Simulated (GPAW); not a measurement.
Entries from a set of simulations; values are calculated unless marked as measured.

```cif
data_tlbr
_symmetry_space_group_name_H-M 'Pm-3m'
_symmetry_Int_Tables_number 221
_cell_length_a 3.9800
_cell_length_b 3.9800
_cell_length_c 3.9800
_cell_angle_alpha 90.000
_cell_angle_beta 90.000
_cell_angle_gamma 90.000
_cell_volume 63.04
loop_
_atom_site_label
_atom_site_type_symbol
_atom_site_symmetry_multiplicity
_atom_site_Wyckoff_symbol
_atom_site_fract_x
_atom_site_fract_y
_atom_site_fract_z
_atom_site_occupancy
Tl1 Tl 1 a 0.00000 0.00000 0.00000 1
Br1 Br 1 b 0.50000 0.50000 0.50000 1
_calc_subject 'How TlBr absorbs and reflects light'
_calc_method 'DFT, PBE, plane-wave PAW (GPAW data sets), scalar-relativistic, RPA, optical limit (and 2 further levels or steps)'
_calc_program 'GPAW 26.7.0'
_calc_settings_of_one_run 'response mesh 9×9×9, line width 0.15 eV, local field cutoff 50 eV, cutoff 500 eV, RPA kernel'
_calc_cost '3 runs, 66 s in all on 1 thread of Arm Neoverse V2, shared host (the runs of this entry)'
_calc_notes 'Excitons and phonon-assisted transitions are missing; PBE gaps are as a rule too small, which pulls the onset down and ε∞ up, while the missing spin-orbit coupling works the other way with such heavy atoms. Distinct maxima of Im ε, read by a parabola through the highest points, lie at 4.84 eV (11), 6.59 eV (4.1) and 9.58 eV (2.4).'
_calc_electronic_dielectric_constant_eps_infinity_mean_over_x_y_and_z_by_symmetry_where_fewer_were_run_rpa '5.63'
_calc_main_peak_of_im_epsilon_first_axis '4.84 eV'
```

```cif
data_agcl
_symmetry_space_group_name_H-M 'Fm-3m'
_symmetry_Int_Tables_number 225
_cell_length_a 5.4700
_cell_length_b 5.4700
_cell_length_c 5.4700
_cell_angle_alpha 90.000
_cell_angle_beta 90.000
_cell_angle_gamma 90.000
_cell_volume 163.67
loop_
_atom_site_label
_atom_site_type_symbol
_atom_site_symmetry_multiplicity
_atom_site_Wyckoff_symbol
_atom_site_fract_x
_atom_site_fract_y
_atom_site_fract_z
_atom_site_occupancy
Ag1 Ag 4 a 0.00000 0.00000 0.00000 1
Cl1 Cl 4 b 0.50000 0.00000 0.00000 1
_calc_subject 'Dielectric function and optical constants of AgCl (Chlorargyrite)'
_calc_method 'DFT, PBE, plane-wave PAW (GPAW data sets), scalar-relativistic, RPA, optical limit (and 2 further levels or steps)'
_calc_program 'GPAW 26.7.0'
_calc_settings_of_one_run 'response mesh 11×11×11, line width 0.15 eV, local field cutoff 50 eV, cutoff 500 eV, RPA kernel'
_calc_cost '3 runs, 43 s in all on 1 thread of Arm Neoverse V2, shared host (the runs of this entry)'
_calc_notes 'The database entry behind the starting cell differs from later determinations by our own check (an axis about 1.4 % short against later determinations). In this version of GPAW the matrix elements of the optical limit are incomplete, which can lower ε − 1 by up to a tenth where first-row anions or d states rule, and shift it by more in d metals. Excitons and phonon-assisted transitions are missing; PBE gaps are as a rule too small, which pulls the onset down and ε∞ up. Distinct maxima of Im ε, read by a parabola through the highest points, lie at 4.74 eV (7.6), 6.39 eV (4.5), 8.61 eV (4.4) and 10.19 eV (3.5).'
_calc_electronic_dielectric_constant_eps_infinity_mean_over_x_y_and_z_by_symmetry_where_fewer_were_run_rpa '4.90'
_calc_main_peak_of_im_epsilon_first_axis '4.74 eV'
```

[Machine, clock and banner lines and Python warnings are left out of the logs.]

[Logs are printed without paths, hosts, clocks, repeated set-up lines and the standing remarks that a program may print on its own settings, such as how far it seeks lower states.]

[Hosts, paths, dates, database ids (printed as entryN), source tags and the programs' standing remarks are cut or masked in the printed files.]
